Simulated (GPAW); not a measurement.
**HfC: optical spectrum from first principles**

The structure is cubic, space group Fm-3m (No. 225). Conventional cell: a = 4.650 Å, b = 4.650 Å, c = 4.650 Å, α = 90.00°, β = 90.00°, γ = 90.00°. Hf has 6 C at 2.33 Å nearest. Nearest to C lie 6 Hf at 2.33 Å. Farther neighbours are not listed.

```xyz
2
Lattice="0.0000 2.3250 2.3250 2.3250 0.0000 2.3250 2.3250 2.3250 0.0000" Properties=species:S:1:pos:R:3 pbc="T T T"
Hf    2.3250    2.3250    2.3250
C     0.0000    0.0000    0.0000
```

```
method                                                                : DFT, LDA, plane-wave PAW (GPAW data sets), scalar-relativistic, RPA, optical limit (and 2 further levels or steps)
program                                                               : GPAW 26.7.0
settings of one run                                                   : response mesh 24×24×24, line width 0.1 eV, carrier damping 0.03 eV, local field cutoff 50 eV, cutoff 450 eV, RPA kernel
cost                                                                  : 3 runs, 2.9 min in all on 1 thread of Arm Neoverse V1, shared host (the runs of this entry)
notes                                                                 : The database entry behind the starting cell differs from later determinations by our own check (about 0.2 % long). In this version of GPAW the matrix elements of the optical limit are incomplete, which can lower ε − 1 by up to a tenth where first-row anions or d states rule, and shift it by more in d metals. GPAW’s carrier term has the form −ωp²/(ω + i·rate)², which damps like twice the rate and fails at low energy, so the curves leave the lowest energies out. The carriers’ damping of 0.03 eV is typed, not computed; it shapes the response at the lowest energies. Spin-orbit coupling is left out although heavy atoms are present.
main peak of the optical conductivity above 1 eV, first axis          : 11.1 eV
centre of weight of the strongest loss peak in the window, first axis : 21.8 eV
```

At this level (LDA, RPA) HfC is a metal; it reflects 42 % at 550 nm. A polished face would reflect 42 % of daylight and look light grey (CIE x = 0.323, y = 0.340 under D65).

[Machine, clock and banner lines and Python warnings are left out of the logs.]

[Logs are printed without paths, hosts, clocks, repeated set-up lines and the standing remarks that a program may print on its own settings, such as how far it seeks lower states.]

[Hosts, paths, dates, database ids (printed as entryN), source tags and the programs' standing remarks are cut or masked in the printed files.]
